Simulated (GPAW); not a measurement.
# Ge K-edge XANES of GeS (Pnma), part 4 of 4

How does the Ge K edge of GeS (Pnma) move when the bonds are compressed or stretched?

GPAW 26.7.0; X-ray absorption from dipole matrix elements to empty bands, plane-wave PAW PBE.

So far. Step 10 (Spectrum with FCH, Ge atom 1): The scaled spectrum changes by 3 % r.m.s. The highest intensity below 24 eV stays at 1.0 eV.

## 12. Spectrum with FCH, Ge atom 1

Shorter bonds are expected to push antibonding states and scattering resonances up, and longer ones down; the cell is scaled to test that.

Changed against the first core-hole run: volume scale from 1 to 1.06.

The input, xas.py:

```python
import numpy as np
from ase import Atoms
from ase.parallel import parprint, paropen
from gpaw import GPAW, PW, FermiDirac, Mixer, MixerDif, setup_paths
from gpaw.test import gen
setup_paths.insert(0, '.')
gen('Ge', name='fch1s', xcname='PBE', corehole=(1, 0, 1), write_xml=True)
from gpaw.mpi import world
world.barrier()

atoms = Atoms('Ge8S8',
    cell=[[0, 3.71750835, 4.38331552],
     [0, -3.71750835, 4.38331552],
     [10.68656199, 0, 0]],
    scaled_positions=[[0.81115, 0.06115, 0.8779],
     [0.31115, 0.56115, 0.8779],
     [0.31115, 0.06115, 0.6221],
     [0.81115, 0.56115, 0.6221],
     [0.68885, 0.93885, 0.3779],
     [0.18885, 0.43885, 0.3779],
     [0.18885, 0.93885, 0.1221],
     [0.68885, 0.43885, 0.1221],
     [0.62385, 0.87385, 0.1505],
     [0.12385, 0.37385, 0.1505],
     [0.62385, 0.37385, 0.3495],
     [0.12385, 0.87385, 0.3495],
     [0.37615, 0.62615, 0.6505],
     [0.87615, 0.12615, 0.6505],
     [0.37615, 0.12615, 0.8495],
     [0.87615, 0.62615, 0.8495]],
    pbc=True)
atoms.calc = calc = GPAW(legacy_gpaw=True, mode=PW(430, force_complex_dtype=True), xc='PBE', setups={0: 'fch1s'},
    kpts={'size': (3, 3, 2), 'gamma': True}, occupations=FermiDirac(0.02),
    charge=0, mixer=Mixer(0.1, 5, 50), maxiter=150,
    convergence={'density': 0.0001, 'eigenstates': 1e-6}, txt='scf.txt')
energy = atoms.get_potential_energy() + calc.get_reference_energy()
ef = calc.get_fermi_level()
out = dict(energy=energy, fermi=ef, forces=atoms.get_forces().tolist())
parprint(f'all-electron energy {energy:.4f} eV, Fermi level {ef:.4f} eV')
ev = np.array([[calc.get_eigenvalues(k, s) for k in range(len(calc.get_ibz_k_points()))] for s in range(calc.get_number_of_spins())])
out['homo'], out['lumo'], out['counts'] = ev[ev < ef].max(), ev[ev > ef].min(), sorted(set((ev < ef).sum((0, 2)).tolist()))
out['filled'] = (ev[:, 0] < ef).sum(1).tolist()

from ase.units import Ha
from gpaw.xas import dipole_matrix_elements
nb = int(calc.get_number_of_electrons() / 2) + 209
top, nb = nb, nb + 8 + nb // 12
nscf = calc.fixed_density(kpts={'size': (5, 5, 3), 'gamma': True}, nbands=nb,
    convergence={'bands': top, 'eigenstates': 5e-3}, maxiter=60, txt='nscf.txt')
cell = atoms.cell.array
ops = [cell.T @ U.T @ np.linalg.inv(cell.T) for U in nscf.wfs.kd.symmetry.op_scc]
filled = [40]  # bands filled in the ground state, by spin
E = np.arange(-6, 34, 0.1)
fwhm = np.interp(E, [4, 25], [1.96, 3.5])
Y, X, zero, highest = 0, 0, 1e9, 1e9
for spin in range(nscf.get_number_of_spins()):
    wfs = nscf.wfs
    mine = wfs.bd.get_slice()  # this rank's bands
    A = dipole_matrix_elements(wfs.setups[0])
    eps = np.zeros((wfs.kd.nibzkpts, nb))
    d = np.zeros((3, A.shape[1], wfs.kd.nibzkpts, nb), complex)
    for kpt in wfs.kpt_u:
        if kpt.s == spin and 0 in kpt.P_ani:
            eps[kpt.k, mine] = kpt.eps_n * Ha
            d[:, :, kpt.k, mine] = (kpt.weight * wfs.nspins / 2) ** 0.5 * np.inner(A, kpt.P_ani[0])
    world.sum(eps)
    world.sum(d)
    T = np.einsum('amkn,bmkn->abkn', d, d.conj()).real
    T = sum(np.einsum('ai,ijkn,bj->abkn', R, T, R) for R in ops) / len(ops)
    empty = np.ones_like(eps, bool) & (np.arange(nb) >= filled[spin])
    zero, highest = min(zero, eps[empty].min()), min(highest, eps[:, top - 1].min())
    lines = [(eps, T, empty)] if spin == 0 else lines + [(eps, T, empty)]
for eps, T, empty in lines:
    f = np.einsum('aakn->akn', T).reshape(3, -1)
    x = eps.ravel() - zero
    w = np.interp(x, E, fwhm) / 2.35482
    g = np.exp(-0.5 * ((E[:, None] - x) / w) ** 2) / (w * (2 * np.pi) ** 0.5)
    Y = Y + (f * empty.ravel()) @ g.T
    X = X + (f * ~empty.ravel()) @ g.T
out.update(E=E.round(2).tolist(), xas=Y.tolist(), xes=X.tolist(), zero=zero, valid=highest - zero, nk=len(eps), nb=nb)
for i in range(0, len(E), 10):
    parprint(f'{E[i]:7.2f}', *(f'{v:10.3e}' for v in Y[:, i]))
import json
with paropen('out.json', 'w') as f:
    json.dump(out, f)
```

On the command line:

```
> OMP_NUM_THREADS=1 mpirun -n 4 gpaw python xas.py
```

Numbers of over 12 decimals in the logs are rounded to 6 here.

Log:

```text
Input parameters:
  convergence: {density: 0.0001,
                eigenstates: 1e-06}
  kpts: {gamma: True,
         size: (3, 3, 2)}
  maxiter: 150
  mixer: {backend: pulay,
          beta: 0.1,
          method: separate,
          nmaxold: 5,
          weight: 50}
  mode: {ecut: 430.0,
         force_complex_dtype: True,
         name: pw}
  occupations: {fixmagmom: False,
                name: fermi-dirac,
[...]
*p    :     0.508041
*d    :     0.000000
--------------------------------

Diagonalizing with gridspacing h=0.050

state   all-electron     PAW
-------------------------------
4s:      -0.845500    -0.845875
4p:      -0.491959    -0.492291
*d:                   -0.121656
*f:                   -0.021492
-------------------------------
all-electron energy -532582.0265 eV, Fermi level 5.4544 eV
[...]
32.00  8.446e-08  8.679e-08  8.665e-08
  33.00  8.717e-08  8.951e-08  8.456e-08
[key lines of the parts left out:]
Converged after 18 iterations.
Dipole moment: (0.772943, 0.929645, -0.485089) |e|*Ang
Free energy:    -86.978713
Fermi level: 5.45444
```

It took 8.4 min on 4 MPI ranks of Arm Neoverse V1, shared host; peak memory 0.77 GiB.

```
E (eV)  first run  this run
  -2.0       0.04      0.04
  -1.0       0.52      0.55
   0.0       2.10      2.25
   1.0       3.20      3.41
   2.0       2.57      2.61
   3.0       1.55      1.50
   4.0       0.98      0.92
   5.0       0.65      0.55
   6.0       0.46      0.37
   7.0       0.47      0.43
   8.0       0.57      0.56
   9.0       0.62      0.63
  10.0       0.65      0.66
  11.0       0.69      0.71
  12.0       0.75      0.76
  13.0       0.78      0.79
  14.0       0.80      0.80
  15.0       0.80      0.79
  16.0       0.79      0.76
  17.0       0.75      0.73
  18.0       0.72      0.72
  19.0       0.73      0.73
  20.0       0.73      0.74
  21.0       0.74      0.74
  22.0       0.74      0.74
  23.0       0.74      0.73
  24.0       0.72      0.72
  25.0       0.72      0.72
  26.0       0.72      0.72
  27.0       0.72      0.71
  28.0       0.71      0.69
  29.0       0.69      0.65
  30.0       0.65      0.62
```

The scaled spectrum changes by 5 % r.m.s. The highest intensity below 24 eV goes from 1.0 eV (3.20) to 1.0 eV (3.41).

The photon energy of the zero moves by -0.02 eV.

## 13. The volumes side by side

```
volume  nearest distance (Å)  shift of the zero (eV)  maximum 1 (eV above own zero)  maximum 2 (eV above own zero)
  0.94                 2.388                   +0.00                            1.2                           15.8
  0.97                 2.413                   +0.00                            1.0                           15.4
     1                 2.438                   +0.00                            1.0                           15.0
  1.03                 2.462                   -0.01                            1.0                           14.6
  1.06                 2.485                   -0.02                            1.0                           14.2
```

The curves, each shifted by its zero's change so that they share one photon-energy axis, counted from the zero at V × 1:

```
E (eV)  V × 0.94  V × 0.97  V × 1  V × 1.03  V × 1.06
  -2.0      0.04      0.04   0.04      0.04      0.04
  -1.0      0.47      0.50   0.52      0.55      0.57
   0.0      1.91      2.01   2.10      2.19      2.28
   1.0      2.97      3.09   3.20      3.31      3.41
   2.0      2.52      2.55   2.57      2.59      2.59
   3.0      1.61      1.58   1.55      1.52      1.49
   4.0      1.04      1.01   0.98      0.95      0.91
   5.0      0.74      0.70   0.65      0.60      0.55
   6.0      0.56      0.51   0.46      0.41      0.37
   7.0      0.53      0.50   0.47      0.45      0.43
   8.0      0.58      0.57   0.57      0.56      0.56
   9.0      0.62      0.62   0.62      0.62      0.63
  10.0      0.64      0.64   0.65      0.66      0.66
  11.0      0.67      0.68   0.69      0.70      0.71
  12.0      0.72      0.74   0.75      0.76      0.76
  13.0      0.77      0.78   0.78      0.79      0.79
  14.0      0.79      0.79   0.80      0.80      0.80
  15.0      0.80      0.80   0.80      0.80      0.79
  16.0      0.81      0.80   0.79      0.77      0.76
  17.0      0.78      0.76   0.75      0.73      0.73
  18.0      0.74      0.73   0.72      0.72      0.72
  19.0      0.72      0.72   0.73      0.73      0.73
  20.0      0.73      0.73   0.73      0.73      0.74
  21.0      0.73      0.73   0.74      0.74      0.74
  22.0      0.74      0.74   0.74      0.74      0.74
  23.0      0.74      0.74   0.74      0.73      0.73
  24.0      0.73      0.72   0.72      0.72      0.72
  25.0      0.72      0.72   0.72      0.72      0.72
  26.0      0.72      0.72   0.72      0.72      0.72
  27.0      0.73      0.73   0.72      0.72      0.71
  28.0      0.73      0.72   0.71      0.70      0.69
  29.0      0.71      0.70   0.69      0.67      0.65
```

## 14. What came out

```json
{"absorber and edge": "Ge K, atom 1 of the ground-state input (counted from 1)", "surroundings": "2 S at 2.44 Å and 1 S at 2.45 Å (distorted pyramidal, site symmetry m)", "highest intensity below 24 eV": "1.0 eV above the zero, height 3.20"}
```

From V × 0.94 to V × 1.06 the nearest distance grows by 0.098 Å and the zero moves by -0.02 eV. Above their own zero, the maxima move from 1.2 to 1.0 eV and from 15.8 to 14.2 eV. The one highest in energy moves most, in the direction that the rule ΔE·R² ≈ constant for scattering resonances gives. The Ge K edge of atom 1, with 2 S at 2.44 Å and 1 S at 2.45 Å (distorted pyramidal, site symmetry m), has its highest intensity of the first 24 eV at 1.0 eV above the zero, 3.2 times the mean level of the first 20 eV (Gaussian full width 1.96 eV up to 4 eV, rising linearly to 3.5 eV at 25 eV). At the Ge K edge of atom 1 polarisation matters most near 2.6 eV, where the curves differ by 0.5 on this scale. The script folds with a Gaussian, whereas the core hole's own line is a Lorentzian, so the onset is too steep and the first peak too high. The holes are only 5.6 Å apart, so the shape is probably not converged with cell size; no larger cell was run here. Lifetime broadening is put in by hand, and intensities beyond about 20 eV depend on it and on the partial waves; weight that the partial waves miss at high energy is lost. The structure is a published determination, not relaxed.

[Banner, clock and machine lines of the logs are left out without a mark of their own.]

[Logs are printed without paths, hosts, clocks, repeated set-up lines and the standing remarks that a program may print on its own settings, such as how far it seeks lower states.]

[Hosts, paths, dates, database ids (printed as entryN), source tags and the programs' standing remarks are cut or masked in the printed files.]

[Lists of maxima count a maximum above −3 eV only where it reaches 4 % of the highest in the window and stands out from its surroundings by 2 % of it (1.5 % where it reaches 55 %); shoulders and weaker maxima are passed over, and of the rest the first, up to two pre-edge ones and the few strongest are named.]
